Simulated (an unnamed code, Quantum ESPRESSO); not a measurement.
# NaHO (R3m): zone-centre phonons, part 3 of 3

Which modes does NaHO (R3m) have at the zone centre?

Quantum ESPRESSO 7.5; DFT LDA, scalar-relativistic, plane waves, GBRV ultrasoft pseudopotentials.

So far. Step 5 (Zone-centre response): The acoustic modes at Γ come out as far as 14.3 cm⁻¹ from zero, where they should vanish, a sizeable error of basis and grid; the Born charges miss their sum rule by 0.0043 e, which is good. Step 6 (Zone-centre analysis): The rule also moves an optical mode by 0.5 cm⁻¹. The relaxed cell has a = 3.661, c = 7.155 Å (conventional setting).

## (9) Modes along a direction of q (1 0 0)

A longitudinal polar mode sets up a macroscopic field that stiffens it; the term hangs on the direction from which q goes to zero.

dynmat.in reads:

```
&input
   fildyn = 'g.dyn'
   asr = 'simple'
   fileig = 'dynmat.eig'
   q(1) = 1.0
   q(2) = 0.0
   q(3) = 0.0
/
```

On the command line:

```bash
> dynmat.x -in dynmat.in > dynmat.out
```

The log of the run:

```text
[banner, memory and clock lines left out]
Program DYNMAT v.7.5

     Reading Dynamical Matrix from file g.dyn
     ...Force constants read
     ...epsilon and Z* read

     Polarizability (A^3 units)
     multiply by 0.657226 for Clausius-Mossotti correction
         3.526416   -0.000000   -0.000000
        -0.000000    3.526416   -0.000000
        -0.000000   -0.000000    3.285676

     IR activities are in (D/A)^2/amu units

# mode   [cm-1]    [THz]      IR
    1     -0.00   -0.0000    0.0000
    2      0.00    0.0000    0.0000
    3      0.00    0.0000    0.0000
    4    170.51    5.1117    2.3654
    5    242.19    7.2606    4.4644
    6    409.75   12.2841    2.9097
    7    757.94   22.7225    2.8916
    8    826.53   24.7789    4.4463
    9   3705.64  111.0922    1.8773

[end of the log left out, with the tail of the file of modes that dynmat.x writes under the same name]
```

Hardware: 1 thread of Arm Neoverse V2, shared host.

This step gave:

```yaml
highest_mode_moved_by_the_lo_to_term: 826.5 cm⁻¹
```

Zone-centre frequencies as printed; negative means imaginary. Modes:

```
mode  frequency (cm⁻¹)
   1                 0
   2                 0
   3                 0
   4             170.5
   5             242.2
   6             409.8
   7             757.9
   8             826.5
   9              3706
```

The field moves 2 modes; the highest of them now lies at 826 cm⁻¹, where the highest that moved away lay at 758.

## (10) Modes along a direction of q (0 0 1)

dynmat.in reads:

```
&input
   fildyn = 'g.dyn'
   asr = 'simple'
   fileig = 'dynmat.eig'
   q(1) = 0.0
   q(2) = 0.0
   q(3) = 1.0
/
```

On the command line:

```bash
> dynmat.x -in dynmat.in > dynmat.out
```

The log of the run:

```text
[banner, memory and clock lines left out]
Program DYNMAT v.7.5

     Reading Dynamical Matrix from file g.dyn
     ...Force constants read
     ...epsilon and Z* read

     Polarizability (A^3 units)
     multiply by 0.657226 for Clausius-Mossotti correction
         3.526416   -0.000000   -0.000000
        -0.000000    3.526416   -0.000000
        -0.000000   -0.000000    3.285676

     IR activities are in (D/A)^2/amu units

# mode   [cm-1]    [THz]      IR
    1     -0.00   -0.0000    0.0000
    2     -0.00   -0.0000    0.0000
    3      0.00    0.0000    0.0000
    4    242.19    7.2606    4.4644
    5    242.19    7.2606    4.4644
    6    319.24    9.5705    2.3453
    7    757.94   22.7225    2.8916
    8    757.94   22.7225    2.8916
    9   3713.50  111.3280    1.8974

[end of the log left out, with the tail of the file of modes that dynmat.x writes under the same name]
```

Read from the output:

* highest mode moved by the LO-TO term: 3714 cm⁻¹

Zone-centre frequencies as printed; negative means imaginary. Modes:

| mode | frequency (cm⁻¹) |
| --- | --- |
| 1 | 0 |
| 2 | 0 |
| 3 | 0 |
| 4 | 242.2 |
| 5 | 242.2 |
| 6 | 319.2 |
| 7 | 757.9 |
| 8 | 757.9 |
| 9 | 3714 |

The field moves 2 modes; the highest of them now lies at 3714 cm⁻¹, where the highest that moved away lay at 3706.

## (11) The LO-TO splitting (1 1 1)

dynmat.in reads:

```
&input
   fildyn = 'g.dyn'
   asr = 'simple'
   fileig = 'dynmat.eig'
   q(1) = 1.0
   q(2) = 1.0
   q(3) = 1.0
/
```

On the command line:

```bash
> dynmat.x -in dynmat.in > dynmat.out
```

The log of the run:

```text
[banners, grids, parts of the stress and lines that vanish by symmetry left out]
[banner, memory and clock lines left out]
Program DYNMAT v.7.5

     Reading Dynamical Matrix from file g.dyn
     ...Force constants read
     ...epsilon and Z* read

     Polarizability (A^3 units)
     multiply by 0.657226 for Clausius-Mossotti correction
         3.526416   -0.000000   -0.000000
        -0.000000    3.526416   -0.000000
        -0.000000   -0.000000    3.285676

     IR activities are in (D/A)^2/amu units

# mode   [cm-1]    [THz]      IR
    1     -0.00   -0.0000    0.0000
    2     -0.00   -0.0000    0.0000
[...]
8    803.69   24.0940    3.9790
    9   3708.20  111.1692    1.8840

[end of the log left out, with the tail of the file of modes that dynmat.x writes under the same name]
```

This step gave:

```yaml
highest_mode_moved_by_the_lo_to_term: 3708 cm⁻¹
```

Zone-centre frequencies as printed; negative means imaginary. Modes:

```
mode  frequency (cm⁻¹)
   1                 0
   2                 0
   3                 0
   4             184.6
   5             242.2
   6             391.2
   7             757.9
   8             803.7
   9              3708
```

The field moves 4 modes; the highest of them now lies at 3708 cm⁻¹, where the highest that moved away lay at 3706.

## (12) Cross-check with the unnamed code

The same cell goes through another code, with its own cutoff. The potentials differ. Its k mesh is centred on Γ.

This step: DFT LDA, scalar-relativistic, plane waves, PseudoDojo norm-conserving pseudopotentials (unnamed code).

input.yaml reads:

```yaml
crystal:
  lattice:
    - [1.8303219282, 1.0567368561, 2.3849898478]
    - [-1.8303219282, 1.0567368561, 2.3849898478]
    - [0.0, -2.1134737178, 2.3849898454]
  atoms:
    - { symbol: Na, position: [0.0106437383, 0.0106437383, 0.0106437383] }
    - { symbol: H, position: [0.6201341858, 0.6201341858, 0.6201341858] }
    - { symbol: O, position: [0.4824270759, 0.4824270759, 0.4824270759] }
kpoints:
  mp_grid: { grid: [6, 6, 6] }
hamiltonian:
  xc: lda
  pseudopotentials: { kind: nc, accuracy: standard }
scf:
  occupations: { method: fixed }
output:
  eigenvalues: true
phonons:
  method: dfpt
  dielectric: true
  rigid_motions: translations
```

On the command line:

```bash
> dft run input.yaml --threads 4 --pin off --max-ram 8192MiB --backend cpu --events-out ev --progress --plain --runs-dir out
```

The log of the run:

```text
Engine: dft, aarch64-unknown-linux-gnu
Pseudopotentials: kind: nc
Pseudopotential: Na, nc, valence charge 9, recommended cutoff 1197.300995 eV (normal), Na.nc.paw (PseudoDojo's, or run here from an input of PseudoDojo's; its table is named by hamiltonian.pseudopotentials.accuracy)
Pseudopotential: H, nc, valence charge 1, recommended cutoff 1006.821291 eV (normal), H.nc.paw (PseudoDojo's, or run here from an input of PseudoDojo's; its table is named by hamiltonian.pseudopotentials.accuracy)
Pseudopotential: O, nc, valence charge 6, recommended cutoff 1142.878222 eV (normal), O.nc.paw (PseudoDojo's, or run here from an input of PseudoDojo's; its table is named by hamiltonian.pseudopotentials.accuracy)
Functional definition: SPW92
  exchange = slater_x
  correlation = pw_c
Crystal: 3 atoms, lattice volume = 27.678 Å³
Basis set: ecut = 1197.300995 eV, 2599 PW (Γ), exchange–correlation on 72×72×72 points (8 copies of the dense FFT grid, shifted against one another)
Bands: 12, of which v1, the nominal top of the filled ones, is band 8 counted from 1 (7 counted from 0)
Symmetry: 6 space group operations
k-points: 68 of 216 (irreducible under 2 space group operations, time reversal used)
Non-local potential: Na, projectors of the file, l = 0: 2, l = 1: 2
Non-local potential: H, projectors of the file, l = 0: 2, l = 1: 1
Non-local potential: O, projectors of the file, l = 0: 2, l = 1: 2, l = 2: 1
Initial density: superposition of atomic densities (chi_scale 0.1, normalization cell, long waves kept (reshape's long-wave potential 0.00 eV rms))
Initial wavefunctions: pseudopotential atomic-orbital guess
Functional: x = slater, c = lda
SCF iter   1: F=—  HF=-1708.657379 eV  |F-HF|=—  |Δ(HF+E_count)|=         —  Δρ=1.14e-1  dr2=1.77e0  ethr=3.10e-3  ⟨swp⟩=5.0  Hψ=4158  notcnv=0  defer=133
preconditioner: auto → none  [insulator: Δε(μ)=3.217 eV  Ē_g=24.775 eV  n_scr=6 (ndim 8)  ℏωp=26.4 eV  f_vac=0.000  ε∞_Penn≈2.1]
SCF iter   2: F=—  HF=-1707.858949 eV  |F-HF|=—  |Δ(HF+E_count)|=   7.98e-1  Δρ=3.35e-2  dr2=1.78e-1  ethr=3.10e-3  ⟨swp⟩=3.0  Hψ=2171  notcnv=0  defer=135
SCF iter   3: F=—  HF=-1707.816996 eV  |F-HF|=—  |Δ(HF+E_count)|=   4.20e-2  Δρ=1.97e-2  dr2=5.47e-2  ethr=1.11e-3  ⟨swp⟩=3.1  Hψ=1343  notcnv=0  defer=135
SCF iter   4: F=—  HF=-1707.803315 eV  |F-HF|=—  |Δ(HF+E_count)|=   1.37e-2  Δρ=7.11e-3  dr2=5.77e-3  ethr=3.42e-4  ⟨swp⟩=2.9  Hψ=1282  notcnv=0  defer=135
SCF iter   5: F=—  HF=-1707.802120 eV  |F-HF|=—  |Δ(HF+E_count)|=   1.19e-3  Δρ=1.32e-3  dr2=2.04e-4  ethr=3.61e-5  ⟨swp⟩=2.2  Hψ=1025  notcnv=0  defer=135
SCF iter   6: F=—  HF=-1707.802100 eV  |F-HF|=—  |Δ(HF+E_count)|=   2.00e-5  Δρ=8.97e-5  dr2=1.07e-6  ethr=1.27e-6  ⟨swp⟩=2.8  Hψ=1354  notcnv=0  defer=64
SCF iter   7: F=—  HF=-1707.802098 eV  |F-HF|=—  |Δ(HF+E_count)|=   2.04e-6  Δρ=1.44e-5  dr2=2.56e-8  ethr=6.67e-9  ⟨swp⟩=2.0  Hψ=1284  notcnv=0  defer=1
SCF iter   8: F=—  HF=-1707.802098 eV  |F-HF|=—  |Δ(HF+E_count)|=  1.49e-10  Δρ=1.77e-6  dr2=2.22e-10  ethr=1.60e-10  ⟨swp⟩=2.0  Hψ=1293  notcnv=0  defer=1
SCF iter   9: F=-1707.802098 eV  HF=-1707.802098 eV  |F-HF|=4.55e-13  |Δ(HF+E_count)|=  3.09e-11  Δρ=1.82e-7  dr2=1.90e-12  ethr=1.00e-12  ⟨swp⟩=8.2  Hψ=4708  notcnv=0
SCF 1 converged in 9 iterations: F = -1707.802098 eV  dr2 = 1.90e-12
NSCF: frozen V_eff on 5 k-points
DFPT response loops at Γ: preconditioner auto → none (the input reference at scf.mixing.eps_inf says where Resta's filter doesn't serve); β = 0.50; Broyden in place of MSR1
── the response to a field inside a basis, on 6×6×6 k-points: an SCF that follows is theirs, and a resumed run solves both again ──
Bands: 9, of which v1, the nominal top of the filled ones, is band 8 counted from 1 (7 counted from 0)
k-points: 28 of 216 (time reversal used)
Initial density: handed on by an earlier stage of this run
Initial wavefunctions: pseudopotential atomic-orbital guess (no wavefunctions were taken with the density)
Eigensolver: Dense (28 Hₖ)
SCF iter   1: F=—  HF=-1707.800380 eV  |F-HF|=—  |Δ(HF+E_count)|=         —  Δρ=1.09e-4  dr2=3.50e-7  ethr=1.00e-1
preconditioner: auto → none  [insulator: Δε(μ)=3.980 eV  Ē_g=19.294 eV  n_scr=6 (ndim 8)  ℏωp=26.4 eV  f_vac=0.014  ε∞_Penn≈2.9]
SCF iter   2: F=-1707.800381 eV  HF=-1707.800381 eV  |F-HF|=1.57e-7  |Δ(HF+E_count)|=   5.13e-7  Δρ=5.45e-5  dr2=9.35e-8  ethr=2.19e-9
SCF 1 converged in 2 iterations: F = -1707.800381 eV  dr2 = 9.35e-8
DFPT response loops at Γ: mixed as the last ones told, above
SCF converged after 9 iterations
Free energy (F): -1707.802098 eV
Harris-Foulkes:  -1707.802098 eV  (|F-HF|=4.55e-13)
Internal energy: -1707.802098 eV  (E = F + TS)
E sigma→0 (E₀):  -1707.802098 eV
Fermi energy:    2.396072 eV
--- Per-component energies (eV) ---
  E_band       = -228.363252
  E_kinetic    = 1073.626520
  E_local      = -1541.685191  (includes V_loc(G=0)·N_el)
  E_nonlocal   = -480.193924
  E_hartree    = 549.653523
  E_xc         = -304.556651
  E_vxc        = -379.417682  (∫ρ·V_xc dr)
  E_ewald      = -1004.646374
  E_smearing   = -0.000000  (= −TS)
  E_closure    = -0.000000  (closes the sum)
  Σ components = -1707.802098   (vs F -1707.802098, Δ=0.00e0)
--- Band table (eV; the first three rows and the last of 68) ---
  k-point 0: bands = [... 4 lower, -14.6596, -0.7411, 2.3961, 2.3961, 5.9457, 15.6892, 15.6892, 16.3212]
  k-point 1: bands = [... 4 lower, -14.5215, -0.9817, 1.7869, 2.3624, 6.8774, 14.1396, 16.0571, 17.3291]
  k-point 2: bands = [... 4 lower, -14.2455, -1.5616, 1.1409, 2.2962, 8.3297, 12.7600, 16.7160, 17.9988]
  k-point 67: bands = [... 4 lower, -13.8355, -3.0403, 1.6796, 1.6796, 9.5752, 13.2247, 16.1296, 16.1296]
--- Phonons (Γ-DFPT): 6 representative perturbations + reference, on 68 of 216 k-points (Σ response iterations 20) ---
  k mesh reduced under 2 symmetry operations, with k and −k counted as one. Each operation leaves every solved perturbation unchanged. A smaller set is not considered because the run solves the response to a homogeneous field
  ASR residual: 2.060e-4 → 0.000e0 eV/Å²; symmetrization residual: 3.468e-6 eV/Å²
  ASR residual per site (eV/Å²): 4.40e-5 8.06e-5 2.06e-4
  Γ frequencies (cm⁻¹): 0.00 0.00 0.00 165.20 255.17 255.17 858.90 858.90 3454.81
  ε∞ (high-frequency dielectric tensor):
        2.606402     0.000000     0.000000
        0.000000     2.606402     0.000000
        0.000000     0.000000     2.482183
  ε⁰ (static dielectric tensor: ions relaxed, cell fixed):
        7.646972    -0.000000     0.000000
       -0.000000     7.646972    -0.000000
        0.000000    -0.000000     9.120202
  ε⁰ − ε∞ (ionic part):
        5.040570    -0.000000     0.000000
       -0.000000     5.040570    -0.000000
        0.000000    -0.000000     6.638020
  softest optical mode at Γ: 165.20 cm⁻¹; the repairs (sum rule, projections) moved no ω² at Γ by more than (5.49 cm⁻¹)²
  Born effective charges Z* (e; rows j = field, columns β = displacement):
    site 0:
         0.99827   -0.00000    0.00000
         0.00000    0.99827    0.00000
         0.00000    0.00000    0.99797
    site 1:
         0.40102   -0.00000    0.00000
         0.00000    0.40102    0.00000
         0.00000    0.00000    0.21425
    site 2:
        -1.39929    0.00000    0.00000
        -0.00000   -1.39929   -0.00000
        -0.00000   -0.00000   -1.21222
  Z* charge neutrality: 2.469e-3 e pre-enforcement
  solved inside a basis spanned on kpoints, on 6×6×6 k-points, its susceptibility summed on 10×10×10: ε∞ is read to err by 5.5e-3, Z* by 1.1e-2 e (field_mesh: kpoints solves on kpoints); Z* is corrected for what the basis lacks
  optical modes at Γ without the LO–TO term, one row a degenerate level:
      ω (cm⁻¹)  modes    IR ((D/Å)²/amu)
        165.20      1             2.3467
        255.17      2             7.8897
        858.90      2             7.1187
       3454.81      1             1.8224
  optical modes at Γ + LO–TO along q̂ = [1.0000, 0.0000, 0.0000]:
      ω (cm⁻¹)  modes    IR ((D/Å)²/amu)
        165.20      1             2.3467
        255.17      1             3.9448
        404.57      1             2.7442
        858.90      1             3.5594
        927.91      1             4.7600
       3454.81      1             1.8224
  optical modes at Γ + LO–TO along q̂ = [0.0000, 1.0000, 0.0000]:
      ω (cm⁻¹)  modes    IR ((D/Å)²/amu)
        165.20      1             2.3467
        255.17      1             3.9448
        404.57      1             2.7442
        858.90      1             3.5594
        927.91      1             4.7600
       3454.81      1             1.8224
  optical modes at Γ + LO–TO along q̂ = [0.0000, 0.0000, 1.0000]:
      ω (cm⁻¹)  modes    IR ((D/Å)²/amu)
        255.17      2             7.8897
        315.91      1             2.3243
        858.90      2             7.1187
       3463.04      1             1.8448
```

It took 20 s on 4 threads; peak memory 0.6 GiB; 76 s of CPU time.

Read from the output:

```yaml
gap_on_the_k_mesh: 3.550 eV
sum_rule_residual_before_enforcement: 2.06e-4 eV/Å²
miss_of_the_charge_sum_rule: 0.002469 e
estimated_error_of_the_dielectric_tensor: 0.005499
estimated_error_of_the_born_charges: 0.01063 e
highest_optical_zone_centre_mode_no_lo_to_term: 3455 cm⁻¹
lowest_optical_zone_centre_mode: 165.2 cm⁻¹
largest_born_charge_in_size_third_of_the_trace: 1.337 e
mean_static_dielectric_constant: 8.138
highest_mode_moved_by_the_lo_to_term: 3463 cm⁻¹
```

Transverse modes. Infrared lines, with heights relative to the strongest:

| position (cm⁻¹) | label | IR intensity ((D/Å)²/amu), degenerate modes summed, relative |
| --- | --- | --- |
| 165 | A1 | 30 |
| 255 | E | 100 |
| 859 | E | 90 |
| 3455 | A1 | 23 |

## (13) The two compared: QE GBRV and the unnamed code, PseudoDojo

Numbers from this step:

| Quantity | Value |
| --- | --- |
| root-mean-square difference | 118.1 cm⁻¹ |
| largest difference | 250.8 cm⁻¹ |

Frequencies side by side, by row:

```
q (reciprocal lattice)  mode  QE GBRV (cm⁻¹)  unnamed, PseudoDojo (cm⁻¹)
                 0 0 0     1               0                          0
                 0 0 0     2               0                          0
                 0 0 0     3               0                          0
                 0 0 0     4           170.5                      165.2
                 0 0 0     5           242.2                      255.2
                 0 0 0     6           242.2                      255.2
                 0 0 0     7           757.9                      858.9
                 0 0 0     8           757.9                      858.9
                 0 0 0     9            3706                       3455
```

The two runs side by side. Further quantities:

```csv
quantity,QE GBRV,"unnamed code, PseudoDojo"
mean ε∞,2.565,2.565
"largest Born charge in size (e; the first before, the second after the charge sum rule)",1.335,1.337
```

At the zone centre the largest difference (acoustic modes at Γ apart) is 7 % of the highest mode.

## (14) Outcome

- space group after relaxation: R3m
- volume per atom: 9.23 Å³
- gap on the k-mesh: 3.55 eV
- highest optical zone-centre mode (no LO-TO term): 3706 cm⁻¹
- lowest optical zone-centre mode: 170.5 cm⁻¹
- highest mode moved by the LO-TO term: 3714 cm⁻¹
- mean high-frequency dielectric constant: 2.56
- largest Born charge in size (third of the trace): 1.34 e
- mean static dielectric constant: 8.83
- imaginary optical modes at the zone centre (no q mesh in this session): none
- largest difference from the unnamed code, PseudoDojo: 250.8 cm⁻¹

**Reading.** At the LDA level the optical modes of NaHO (R3m) at the zone centre (no LO-TO term) run from 171 to 3706 cm⁻¹. Along the directions run, the highest mode that the macroscopic field moves lies at 3714 cm⁻¹. Lattice motion raises the mean dielectric constant from 2.565 to 8.827. Of the 6 optical modes, 6 are both infrared and Raman active. QE GBRV and the unnamed code, PseudoDojo differ by 118.1 cm⁻¹ in the root mean square and by 250.8 cm⁻¹ at most, 6.8 % of the highest mode compared (acoustic modes at Γ left out); the two use different potentials, and the cell was not relaxed for the second set. These are harmonic frequencies at zero temperature: anharmonic shifts and linewidths and thermal expansion are left out. The LDA runs differ in the fit of the correlation energy, Perdew-Zunger in some and Perdew-Wang in others. The structure comes from a database and need not be the phase that is stable at ambient conditions.

[Host names and launcher messages were left out of these logs when they were recorded.]

[Logs are printed without paths, hosts, clocks, repeated set-up lines and the standing remarks that a program may print on its own settings, such as how far it seeks lower states.]

[Hosts, paths, dates, database ids (printed as entryN), source tags and the programs' standing remarks are cut or masked in the printed files.]
